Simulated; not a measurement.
## Ge_Zn (+1) in a 72-atom cell of ZnO (P6_3mc)

Aim: the structure, spin and electronic states of Ge_Zn in ZnO (P6_3mc) with charge +1. The model is a cell of 72 host atoms with 1 Zn taken out and 1 Ge put in.

Method: plane-wave PAW DFT, r2SCAN; relaxation and single points of a defect supercell at fixed charge in a uniform background.

**1. The starting structure**

The cell holds 72 atoms: 35 Zn, 36 O and 1 Ge. Its edges and angles: a = 9.705 Å, b = 9.705 Å, c = 10.424 Å, α = 90.0°, β = 90.0°, γ = 120.0°. It derives from ZnO (space group P6_3mc). Nearest the centre at fractional (0.444, 0.556, 0.500): Ge38 at 0.00 Å, O11 at 1.97 Å, O43 at 1.97 Å, O35 at 1.97 Å, O40 at 1.98 Å, Zn9 at 3.21 Å, Zn41 at 3.21 Å, Zn13 at 3.21 Å. The cell carries charge +1.

Structure file:

```xyz
72
Lattice="9.7047 0.0000 0.0000 -4.8523 8.4045 0.0000 0.0000 0.0000 10.4244" Properties=species:S:1:pos:R:3 pbc="T T T"
Zn    1.6174    0.9338    2.6083
Zn    0.0000    1.8677    0.0022
O     1.6174    0.9338    4.5862
O     0.0000    1.8677    1.9801
Zn    1.6174    0.9338    7.8205
Zn    0.0000    1.8677    5.2144
O     1.6174    0.9338    9.7984
O     0.0000    1.8677    7.1923
Zn    0.0000    3.7353    2.6083
Zn   -1.6174    4.6692    0.0022
O     0.0000    3.7353    4.5862
O    -1.6174    4.6692    1.9801
Zn    0.0000    3.7353    7.8205
Zn   -1.6174    4.6692    5.2144
O     0.0000    3.7353    9.7984
O    -1.6174    4.6692    7.1923
Zn   -1.6174    6.5368    2.6083
Zn   -3.2349    7.4707    0.0022
O    -1.6174    6.5368    4.5862
O    -3.2349    7.4707    1.9801
Zn   -1.6174    6.5368    7.8205
Zn   -3.2349    7.4707    5.2144
O    -1.6174    6.5368    9.7984
O    -3.2349    7.4707    7.1923
Zn    4.8523    0.9338    2.6083
Zn    3.2349    1.8677    0.0022
O     4.8523    0.9338    4.5862
O     3.2349    1.8677    1.9801
Zn    4.8523    0.9338    7.8205
Zn    3.2349    1.8677    5.2144
O     4.8523    0.9338    9.7984
O     3.2349    1.8677    7.1923
Zn    3.2349    3.7353    2.6083
Zn    1.6174    4.6692    0.0022
O     3.2349    3.7353    4.5862
O     1.6174    4.6692    1.9801
Zn    3.2349    3.7353    7.8205
Ge    1.6174    4.6692    5.2144
O     3.2349    3.7353    9.7984
O     1.6174    4.6692    7.1923
Zn    1.6174    6.5368    2.6083
Zn    0.0000    7.4707    0.0022
O     1.6174    6.5368    4.5862
O     0.0000    7.4707    1.9801
Zn    1.6174    6.5368    7.8205
Zn    0.0000    7.4707    5.2144
O     1.6174    6.5368    9.7984
O     0.0000    7.4707    7.1923
Zn    8.0872    0.9338    2.6083
Zn    6.4698    1.8677    0.0022
O     8.0872    0.9338    4.5862
O     6.4698    1.8677    1.9801
Zn    8.0872    0.9338    7.8205
Zn    6.4698    1.8677    5.2144
O     8.0872    0.9338    9.7984
O     6.4698    1.8677    7.1923
Zn    6.4698    3.7353    2.6083
Zn    4.8523    4.6692    0.0022
O     6.4698    3.7353    4.5862
O     4.8523    4.6692    1.9801
Zn    6.4698    3.7353    7.8205
Zn    4.8523    4.6692    5.2144
O     6.4698    3.7353    9.7984
O     4.8523    4.6692    7.1923
Zn    4.8523    6.5368    2.6083
Zn    3.2349    7.4707    0.0022
O     4.8523    6.5368    4.5862
O     3.2349    7.4707    1.9801
Zn    4.8523    6.5368    7.8205
Zn    3.2349    7.4707    5.2144
O     4.8523    6.5368    9.7984
O     3.2349    7.4707    7.1923
```

Known beforehand: the electronic dielectric constant, (5.30, 5.30, 5.34), and the static one, (10.07, 10.07, 10.93), from a response run on this crystal (DFPT, PBEsol) at that run's own cell.

The cell's shortest repeat is 9.7 Å.

The total moment is held at 1 μB.

**2. Relaxation, r2SCAN**

Each atom starts 0.05 Å or so off its site in a random direction: a symmetric start keeps its symmetry, and would miss off-centre moves and Jahn–Teller distortions. Forces are taken at one point at (¼, ¼, ¼). The cell holds 1 electron fewer than the neutral one, with a uniform background that keeps it neutral on the whole. The electron count is odd, so at least one spin is unpaired; this run locks the moment at 1 μB.

Contents of qp1_M1.relax/input.yaml:

```yaml
crystal:
  lattice:
    - [3.23489549, 0.0, 0.0]
    - [-1.61744775, 2.80150168, 0.0]
    - [0.0, 0.0, 5.2122085]
  atoms:
    - { symbol: Zn, position: [0.66666667, 0.33333333, 0.50041752] }
    - { symbol: Zn, position: [0.33333333, 0.66666667, 0.00041752] }
    - { symbol: O, position: [0.66666667, 0.33333333, 0.87989248] }
    - { symbol: O, position: [0.33333333, 0.66666667, 0.37989248] }
  supercell: [3, 3, 2]
  defects: [{ substitution: { at: 37, symbol: Ge } }]
total_charge: 1
basis:
  ecutwfc: 500
  xc_grid: 2
hamiltonian:
  xc: r2scan
  pseudopotentials: { kind: paw, paw: { folder: soft_1 } }
kpoints:
  mp_grid: { grid: [1, 1, 1], shift: [0.25, 0.25, 0.25] }
magnetization:
  spin_polarized: true
  initial_magnetization: 1
  spin_locking: { lock_magnetization: hard }
scf:
  occupations: { method: fixed }
  max_iter: 100
output:
  forces: true
  charged_corrections: { epsilon: [5.3, 5.3, 5.34], static_epsilon: [10.07, 10.07, 10.93] }
relax:
  f_tol: 0.02
  max_steps: 80
  random_displacement: { amplitude: 0.05, seed: 726 }
checkpoint:
  write: "../qp1_M1.relax.run"
  compress: false
  write_wavefunctions: true
  write_every: 100000
```

Run with:

```bash
$ dft run input.yaml --threads 4 --pin off --max-ram 15073MiB --backend cpu --events-out ev --progress --plain --runs-dir out
```

Numbers of over 12 decimals in the logs are rounded to 6 here.

Log:

```text
[... repeated set-up lines and file paths are left out, and long positions are rounded to six places ...]
Warning: This run holds its total moment fixed (magnetization.spin_locking.lock_magnetization: hard) and mixes its density by anderson or broyden (scf.mixing.algorithm, typed or taken by auto). [...]
Engine: dft, aarch64-unknown-linux-gnu
Pseudopotentials: kind: paw
Pseudopotential: Zn, paw, valence charge 12, recommended cutoff 500 eV (meta_gga), soft_1/Zn.paw
Pseudopotential: O, paw, valence charge 6, recommended cutoff 500 eV (meta_gga), soft_1/O.paw
Pseudopotential: Ge, paw, valence charge 14, recommended cutoff 500 eV (meta_gga), soft_1/Ge.paw
Functional definition: r2SCAN
  parameter k0 = 0.174
  parameter k1 = 0.065
  parameter a1 = 4.9479
  exchange = r2scan_x(k0 = k0, k1 = k1, a1 = a1)
  correlation = r2scan_c
Crystal: 72 atoms, lattice volume = 850.248 Å³
Basis set: ecut = 500 eV, 21561 PW (Γ), exchange–correlation on 144×144×160 points (8 copies of the dense FFT grid, shifted against one another)
Bands: 397, of which v1, the nominal top of the filled ones, is band 325 counted from 1 (324 counted from 0)
Symmetry: 1 space group operations
k-points: 1
Non-local potential: Zn, projectors of the file, l = 0: 2, l = 1: 2, l = 2: 3, l = 3: 1
Non-local potential: O, projectors of the file, l = 0: 2, l = 1: 2, l = 2: 1
Non-local potential: Ge, projectors of the file, l = 0: 2, l = 1: 2, l = 2: 3, l = 3: 1
PAW form: soft (Blöchl's): semilocal exchange-correlation on the pseudo side does not see the compensation charge
PAW frozen core: Zn, regenerated for the run's functional (the file was generated under x = pbe(κ = 0.804, μ = 0.219515), c = pbe(β = 0.066725))
PAW frozen core: O, regenerated for the run's functional (the file was generated under x = pbe(κ = 0.804, μ = 0.219515), c = pbe(β = 0.066725))
PAW frozen core: Ge, regenerated for the run's functional (the file was generated under x = pbe(κ = 0.804, μ = 0.219515), c = pbe(β = 0.066725))
PAW one-centre angular grid: Zn, 590 points (default); XC on 160 Gauss nodes
PAW one-centre angular grid: O, 302 points (default); XC on 160 Gauss nodes
PAW one-centre angular grid: Ge, 590 points (default); XC on 160 Gauss nodes
Initial density: superposition of atomic densities (chi_scale 0.1, normalization cell, long waves kept (reshape's long-wave potential 0.14 eV rms))
Starting moments: Σ|m| = 1 μB on 72 of 72 sites
Initial wavefunctions: pseudopotential atomic-orbital guess
Functional: x = r2scan, c = r2scan; τ floored in thin density (d = 2e-4 eV/Å³)
SCF iter   1: F=—  HF=-141222.641581 eV  |F-HF|=—  |Δ(HF+E_count)|=         —  Δρ=6.68e-2 (↑6.40e-2 ↓6.68e-2)  dr2=8.19e1  dr2_τ=4.04e-1  dr2_m=2.95e-2  M=1.000 μB ∫|m|=1.014 μB  β_m=1.20  ethr=3.10e-3  ⟨swp⟩=4.0  Hψ=2890  notcnv=0  defer=138
preconditioner: auto → Resta (q_TF=auto, 2.608 Å⁻¹)  ε∞=5.5  [insulator: Δε(μ)=0.717 eV  Ē_g=15.250 eV  n_scr=242 (ndim 8)  ℏωp=32.4 eV  f_vac=0.000  ε∞_Penn≈5.5]
spin=Collinear: Resta preconditioning applied to the charge; magnetization (m = ρ↑ − ρ↓) channel mixes plain (no charge-response kernel on spin).
SCF iter   2: F=—  HF=-141204.246402 eV  |F-HF|=—  |Δ(HF+E_count)|=    1.84e1  Δρ=3.47e-2 (↑3.47e-2 ↓3.46e-2)  dr2=2.62e1  dr2_τ=9.27e-2  dr2_m=1.98e-2  M=1.000 μB ∫|m|=1.091 μB  β_m=1.20  ethr=3.10e-3  ⟨swp⟩=2.0  Hψ=1441  notcnv=0  defer=137  κ⁻¹=1.0e0(r=1)
SCF iter   3: F=—  HF=-141200.546976 eV  |F-HF|=—  |Δ(HF+E_count)|=    3.70e0  Δρ=9.03e-3 (↑8.95e-3 ↓9.03e-3)  dr2=2.83e0  dr2_τ=1.59e-2  dr2_m=2.96e-3  M=1.000 μB ∫|m|=1.229 μB  β_m=1.20  ethr=3.10e-3  ⟨swp⟩=2.0  Hψ=1375  notcnv=0  defer=137  κ⁻¹=1.5e-2(r=2)
SCF iter   4: F=—  HF=-141200.036034 eV  |F-HF|=—  |Δ(HF+E_count)|=   5.11e-1  Δρ=4.75e-3 (↑4.69e-3 ↓4.75e-3)  dr2=5.97e-1  dr2_τ=7.39e-3  dr2_m=1.83e-3  M=1.000 μB ∫|m|=1.164 μB  β_m=1.20  ethr=4.36e-4  ⟨swp⟩=2.0  Hψ=1476  notcnv=0  defer=140  κ⁻¹=8.5e-3(r=3)
SCF iter   5: F=—  HF=-141200.455834 eV  |F-HF|=—  |Δ(HF+E_count)|=   4.20e-1  Δρ=3.97e-3 (↑3.97e-3 ↓3.91e-3)  dr2=2.28e-1  dr2_τ=1.71e-3  dr2_m=1.86e-4  M=1.000 μB ∫|m|=1.160 μB  β_m=1.20  ethr=9.19e-5  ⟨swp⟩=3.0  Hψ=1273  notcnv=0  defer=141  κ⁻¹=7.6e-4(r=4)
SCF iter   6: F=—  HF=-141200.558432 eV  |F-HF|=—  |Δ(HF+E_count)|=   1.03e-1  Δρ=1.13e-3 (↑9.58e-4 ↓1.13e-3)  dr2=2.62e-2  dr2_τ=2.36e-4  dr2_m=9.86e-4  M=1.000 μB ∫|m|=1.163 μB  β_m=1.20  ethr=3.52e-5  ⟨swp⟩=2.5  Hψ=1413  notcnv=0  defer=141  κ⁻¹=2.3e-4(r=5)
SCF iter   7: F=—  HF=-141200.543744 eV  |F-HF|=—  |Δ(HF+E_count)|=   1.47e-2  Δρ=5.85e-4 (↑5.85e-4 ↓5.84e-4)  dr2=7.17e-3  dr2_τ=6.33e-5  dr2_m=5.79e-5  M=1.000 μB ∫|m|=1.164 μB  β_m=1.20  ethr=4.04e-6  ⟨swp⟩=2.0  Hψ=1269  notcnv=0  defer=141  κ⁻¹=7.0e-5(r=6)
SCF iter   8: F=—  HF=-141200.544738 eV  |F-HF|=—  |Δ(HF+E_count)|=   9.94e-4  Δρ=3.62e-4 (↑3.62e-4 ↓3.56e-4)  dr2=1.43e-3  dr2_τ=1.70e-5  dr2_m=7.88e-6  M=1.000 μB ∫|m|=1.166 μB  β_m=1.20  ethr=1.10e-6  ⟨swp⟩=2.0  Hψ=1373  notcnv=0  defer=141  κ⁻¹=1.2e-5(r=7)
SCF iter   9: F=—  HF=-141200.552117 eV  |F-HF|=—  |Δ(HF+E_count)|=   7.38e-3  Δρ=3.17e-4 (↑3.12e-4 ↓3.17e-4)  dr2=1.27e-3  dr2_τ=5.74e-6  dr2_m=3.40e-6  M=1.000 μB ∫|m|=1.166 μB  β_m=1.20  ethr=2.21e-7  ⟨swp⟩=2.0  Hψ=1305  notcnv=0  defer=141  κ⁻¹=4.3e-6(r=8)
SCF iter  10: F=—  HF=-141200.553838 eV  |F-HF|=—  |Δ(HF+E_count)|=   1.72e-3  Δρ=1.32e-4 (↑1.32e-4 ↓1.32e-4)  dr2=3.46e-4  dr2_τ=1.22e-6  dr2_m=5.41e-7  M=1.000 μB ∫|m|=1.166 μB  β_m=1.20  ethr=1.95e-7  ⟨swp⟩=2.0  Hψ=1181  notcnv=0  defer=141  κ⁻¹=1.3e-6(r=8)
SCF iter  11: F=—  HF=-141200.553608 eV  |F-HF|=—  |Δ(HF+E_count)|=   2.29e-4  Δρ=6.10e-5 (↑6.10e-5 ↓6.03e-5)  dr2=8.76e-5  dr2_τ=6.88e-7  dr2_m=1.21e-7  M=1.000 μB ∫|m|=1.166 μB  β_m=1.20  ethr=5.34e-8  ⟨swp⟩=2.0  Hψ=1221  notcnv=0  defer=141  κ⁻¹=4.3e-6(r=8)
SCF iter  12: F=—  HF=-141200.553568 eV  |F-HF|=—  |Δ(HF+E_count)|=   4.00e-5  Δρ=1.96e-5 (↑1.96e-5 ↓1.93e-5)  dr2=6.27e-6  dr2_τ=1.03e-7  dr2_m=3.58e-7  M=1.000 μB ∫|m|=1.166 μB  β_m=1.20  ethr=1.54e-9  ⟨swp⟩=2.5  Hψ=2715  notcnv=0  κ⁻¹=5.3e-6(r=8)
SCF iter  13: F=-141200.553573 eV  HF=-141200.553571 eV  |F-HF|=1.21e-6  |Δ(HF+E_count)|=   3.11e-6  Δρ=8.39e-6 (↑8.39e-6 ↓8.13e-6)  dr2=1.09e-6  dr2_τ=2.08e-8  dr2_m=1.90e-8  M=1.000 μB ∫|m|=1.166 μB  ethr=9.66e-10  ⟨swp⟩=3.0  Hψ=2005  notcnv=0
SCF 1 converged in 13 iterations: F = -141200.553573 eV  dr2 = 1.09e-6
  greatest PAW one-centre occupation: 0.998 electrons in one spin orbital (limit 2), on the Ge atom at site 37 (counted from 0), in its partial waves of l = 2
[...]
relax step   4: F+E_penalty+E_count = -141202.48984406 eV  Δ(F+E_penalty+E_count) = -7.031e-2 eV  max|allowed force component| = 2.119e-1 eV/Å  Δτ_max = 0.0443 Å  (6 SCF iters, dr2 threshold 1.00e-4 eV, accepted)
relax step   5: F+E_penalty+E_count = -141202.49541487 eV  Δ(F+E_penalty+E_count) = -5.571e-3 eV  max|allowed force component| = 1.325e-1 eV/Å  Δτ_max = 0.0200 Å  (7 SCF iters, dr2 threshold 4.94e-6 eV, accepted)
relax step   6: F+E_penalty+E_count = -141202.49711368 eV  Δ(F+E_penalty+E_count) = -1.699e-3 eV  max|allowed force component| = 1.445e-2 eV/Å  Δτ_max = 0.0068 Å  (7 SCF iters, dr2 threshold 1.93e-6 eV, accepted)
iter 1 solved again at ethr=2.67e-11 eV; its pass at ethr=3.10e-3 eV (dr2=1.73e-7 eV) is discarded
SCF iter   1: F=—  HF=-141202.497114 eV  |F-HF|=—  |Δ(HF+E_count)|=         —  Δρ=2.79e-6 (↑2.62e-6 ↓2.79e-6)  dr2=1.74e-7  dr2_τ=1.58e-9  dr2_m=3.59e-9  M=1.000 μB ∫|m|=1.051 μB  β_m=1.20  ethr=2.67e-11  ⟨swp⟩=1.0  Hψ=2016  notcnv=0  defer=134
SCF iter   2: F=—  HF=-141202.497114 eV  |F-HF|=—  |Δ(HF+E_count)|=   5.81e-8  Δρ=1.98e-6 (↑1.98e-6 ↓1.93e-6)  dr2=1.05e-7  dr2_τ=4.82e-10  dr2_m=1.49e-10  M=1.000 μB ∫|m|=1.051 μB  β_m=1.20  ethr=2.67e-11  ⟨swp⟩=2.0  Hψ=1030  notcnv=0  defer=134  κ⁻¹=1.0e0(r=1)
SCF iter   3: F=-141202.497114 eV  HF=-141202.497114 eV  |F-HF|=4.25e-9  |Δ(HF+E_count)|=   6.96e-8  Δρ=1.07e-6 (↑9.70e-7 ↓1.07e-6)  dr2=3.42e-8  dr2_τ=1.48e-10  dr2_m=5.34e-10  M=1.000 μB ∫|m|=1.051 μB  ethr=1.54e-11  ⟨swp⟩=4.0  Hψ=2096  notcnv=0
SCF 7 converged in 3 iterations: F = -141202.497114 eV  dr2 = 3.42e-8
relax step   7: F+E_penalty+E_count = -141202.49711372 eV  Δ(F+E_penalty+E_count) = -4.639e-8 eV  max|allowed force component| = 1.417e-2 eV/Å  Δτ_max = 0.0000 Å  (3 SCF iters, accepted)
NSCF: frozen V_eff on 1 k-points
the band table was solved once a step of the walk had ended and its energy, with any forces and stress, was formed, with the checks that follow a solve (3121 applications of the Hamiltonian). They found nothing against the state; [...]
iter 1 solved again at ethr=5.30e-12 eV; its pass at ethr=3.10e-3 eV (dr2=3.44e-8 eV) is discarded
SCF iter   1: F=—  HF=-141202.497114 eV  |F-HF|=—  |Δ(HF+E_count)|=         —  Δρ=1.07e-6 (↑9.70e-7 ↓1.07e-6)  dr2=3.42e-8  dr2_τ=1.48e-10  dr2_m=5.34e-10  M=1.000 μB ∫|m|=1.051 μB  β_m=1.20  ethr=5.30e-12  ⟨swp⟩=3.0  Hψ=2847  notcnv=0
SCF iter   2: F=-141202.497114 eV  HF=-141202.497114 eV  |F-HF|=1.25e-9  |Δ(HF+E_count)|=  7.57e-10  Δρ=7.84e-7 (↑7.84e-7 ↓7.61e-7)  dr2=2.27e-8  dr2_τ=6.85e-11  dr2_m=2.91e-11  M=1.000 μB ∫|m|=1.051 μB  ethr=5.27e-12  ⟨swp⟩=2.0  Hψ=1451  notcnv=0
SCF 8 converged in 2 iterations: F = -141202.497114 eV  dr2 = 2.27e-8
NSCF: frozen V_eff on 1 k-points
the band table was solved once a step of the walk had ended and its energy, with any forces and stress, was formed, with the checks that follow a solve (2233 applications of the Hamiltonian). They found nothing against the state; [...]
SCF converged after 2 iterations
Stability not checked: this state was not tested for a lower state beside it, because the mixer in use, unlike msr1, does not test its closes by its own steps (another_mixer; see scf.mixing.algorithm and scf.lower_state_search)
Magnetization: 1.0000 μB (325.0000 up, 324.0000 down)
Absolute magnetization: 1.0614 μB (∫|ρ↑−ρ↓|, with the PAW one-centre terms)
Spin contamination: 0.0003 ħ² per cell (⟨S²⟩ above its minimum at these occupations)
Per-site moments (μB) at R_I (Å): [(0.00122835, 0.807618), (0.00139104, 0.810617), (0.012227, 0.803872), [... 69 left out ...]
Free energy (F): -141202.497114 eV
Harris-Foulkes:  -141202.497114 eV  (|F-HF|=1.25e-9)
Internal energy: -141202.497114 eV  (E = F + TS)
E sigma→0 (E₀):  -141202.497114 eV
Fermi energy:    9.416213 (↑ 9.416213, ↓ 6.831902) eV
--- Per-component energies (eV) ---
  E_band       = 683.657350
  E_kinetic    = 11275.888897
  E_local      = -80178.646648  (includes V_loc(G=0)·N_el)
  E_nonlocal   = 31195.979128
  E_hartree    = 30443.767144
  E_xc         = -5032.285333
  E_vxc        = -5491.037032  (∫ρ·V_xc dr)
  E_paw        = -75113.821175  (= ΣΔE_a)
  E_vpaw       = -17329.568636  (= ΣTr[D̂ρ^β])
  E_aug_tail   = 0.011749  (compensation charges beyond the density's cutoff)
  E_vtau       = 323.495721  (kinetic-family band-sum trace: ∫τ·v_τ [+ j·A + Jᵃ·Aᵃ] dr)
  E_ewald      = -53784.763644
  E_core_change = -8.627231  (= ΣΔE_core)
  E_smearing   = -0.000000  (= −TS)
  E_closure    = -0.000000  (closes the sum)
  E_deformation_potential = 14.228583  (in the stress; not in F)
  Σ components = -141202.497114   (vs F -141202.497114, Δ=0.00e0)
--- Forces (eV/Å), atoms counted from 1 ---
  atom   1  Zn    -0.00051256    -0.00148082    -0.00768930
  atom   2  Zn    -0.00354800    -0.00067277    -0.00313770
  [... 6 atoms left out ...]
  atom   9  Zn    -0.01207981    -0.00813516     0.00005008
  [... 1 atom left out ...]
  atom  11  O     -0.01055482    -0.00510619    -0.00661669
  [... 1 atom left out ...]
  atom  13  Zn    -0.00300304    -0.00425268     0.00297932
  [... 19 atoms left out ...]
  atom  33  Zn     0.01341658    -0.00977937     0.00175417
  [... 1 atom left out ...]
  atom  35  O      0.01002888    -0.00666442    -0.00687140
  [... 2 atoms left out ...]
  atom  38  Ge     0.00420234    -0.00178269     0.00123133
  [... 1 atom left out ...]
  atom  40  O     -0.00092197     0.00067976    -0.00392553
  atom  41  Zn    -0.00032465     0.01249727     0.00054228
  [... 1 atom left out ...]
  atom  43  O     -0.00184629     0.01210845    -0.00752675
  [... 1 atom left out ...]
  atom  45  Zn     0.00246447     0.00662441     0.00214596
  [... 27 atoms left out ...]
  max |Σ_I F_I| component: 3.06e-3 eV/Å
--- Charged-cell corrections in eV (Makov–Payne, q = +1.000 e, ε = [10.070, 10.070, 10.930]) ---
  F (periodic)     = -141202.497114  (uncorrected; the corrections below are reported, never added to it)
  E_corr1          = +0.209311  (monopole, q²α_M/2ε̄L, of the cell on which ε is isotropic)
  F Makov-Payne    = -141202.287802  (F + E_corr1; no measured alignment; for a localised charge, not one spread in a band: unchecked)
  no potential alignment in this run, which stands beside a crystal: run the host's input off dft write-host-input, and read the two finished runs by dft place-levels (neither reads a slab, a wire or a sheet, whose cell leaves a vacuum)
--- Band table (eV) ---
  k-point 0 ↑: bands = ["-18.5555", "-18.5523", "-18.5503", "-18.3047", [... 389 left out ...] "17.6056", "17.6726", "17.8745", "17.9173"]
  k-point 0 ↓: bands = ["-18.5433", "-18.5400", "-18.5383", "-18.2917", [... 389 left out ...] "17.6387", "17.7070", "17.9063", "17.9470"]
--- Relaxed structure (7 steps of the walk, 7 accepted, 0 SCFs on fresh bases) ---
  F+E_penalty+E_count = -141202.49711372 eV   max|allowed force component| = 1.417e-2 eV/Å
  atoms:
    - { symbol: Zn, position: [0.222022, 0.109829, 0.248895] }
    - { symbol: Zn, position: [0.110862, 0.221325, 0.000798] }
    [... 6 atoms left out ...]
    - { symbol: Zn, position: [0.222256, 0.444120, 0.243768] }
    [... 1 atom left out ...]
    - { symbol: O, position: [0.242775, 0.454277, 0.445577] }
    [... 1 atom left out ...]
    - { symbol: Zn, position: [0.215341, 0.440598, 0.752822] }
    [... 19 atoms left out ...]
    - { symbol: Zn, position: [0.556200, 0.443905, 0.243913] }
    [... 1 atom left out ...]
    - { symbol: O, position: [0.545945, 0.454085, 0.445528] }
    [... 2 atoms left out ...]
    - { symbol: Ge, position: [0.444829, 0.555261, 0.501205] }
    [... 1 atom left out ...]
    - { symbol: O, position: [0.444396, 0.555325, 0.673684] }
    - { symbol: Zn, position: [0.555993, 0.777994, 0.243961] }
    [... 1 atom left out ...]
    - { symbol: O, position: [0.545747, 0.757411, 0.445554] }
    [... 1 atom left out ...]
    - { symbol: Zn, position: [0.559205, 0.784592, 0.752825] }
    [... 27 atoms left out ...]
```

Run time: 9.1 min. Hardware: 4 threads of Arm Neoverse V1, shared host; peak memory 5.1 GiB.

Relaxation path:

| step | energy less that of the first step (eV) | largest force component (eV/Å) |
| --- | --- | --- |
| 1 | 0.0000 | 1.6465 |
| 2 | -0.9229 | 1.0536 |
| 3 | -1.8660 | 0.6387 |
| 4 | -1.9363 | 0.2119 |
| 5 | -1.9418 | 0.1325 |
| 6 | -1.9435 | 0.0144 |
| 7 | -1.9435 | 0.0142 |

The atoms that moved most (Å, from the sites as typed, ahead of the random displacement, the mean shift of all atoms taken out):

| atom | dx | dy | dz | length |
| --- | --- | --- | --- | --- |
| O11 | 0.149 | 0.085 | 0.057 | 0.181 |
| O43 | 0.001 | -0.169 | 0.057 | 0.179 |
| O35 | -0.143 | 0.083 | 0.056 | 0.174 |
| O40 | -0.002 | 0.000 | -0.171 | 0.171 |
| Zn9 | -0.001 | -0.001 | -0.069 | 0.069 |
| Zn33 | 0.006 | -0.003 | -0.067 | 0.068 |
| Zn41 | 0.001 | 0.004 | -0.067 | 0.067 |
| Zn37 | 0.053 | -0.032 | 0.026 | 0.067 |

The largest force component ends at 0.0142 eV/Å, within the tolerance of 0.02 eV/Å. The energy fell by 1.94 eV, counted from the randomly displaced start.

Neighbours of Ge38 at the end:

| atom | distance (Å) |
| --- | --- |
| O11 | 1.794 |
| O43 | 1.795 |
| O35 | 1.797 |
| O40 | 1.798 |
| O36 | 3.234 |
| Zn37 | 3.255 |
| Zn45 | 3.255 |
| Zn13 | 3.256 |
| Zn41 | 3.270 |
| Zn33 | 3.271 |
| Zn9 | 3.271 |
| Zn30 | 3.281 |
| Zn62 | 3.281 |
| Zn70 | 3.282 |
| Zn6 | 3.282 |
| Zn14 | 3.284 |

(Part 1 of 2 ends here.)

[Logs are printed without paths, hosts, clocks, repeated set-up lines and the standing remarks that a program may print on its own settings, such as how far it seeks lower states.]

[Hosts, paths, dates, database ids (printed as entryN), source tags and the programs' standing remarks are cut or masked in the printed files.]

[A defect's name tells the site on which it was built; relaxed atoms can leave that site.]

[For some hosts the program warned that the k-mesh of the response run may be too coarse for force constants and the static dielectric constant; such warnings are not shown here.]
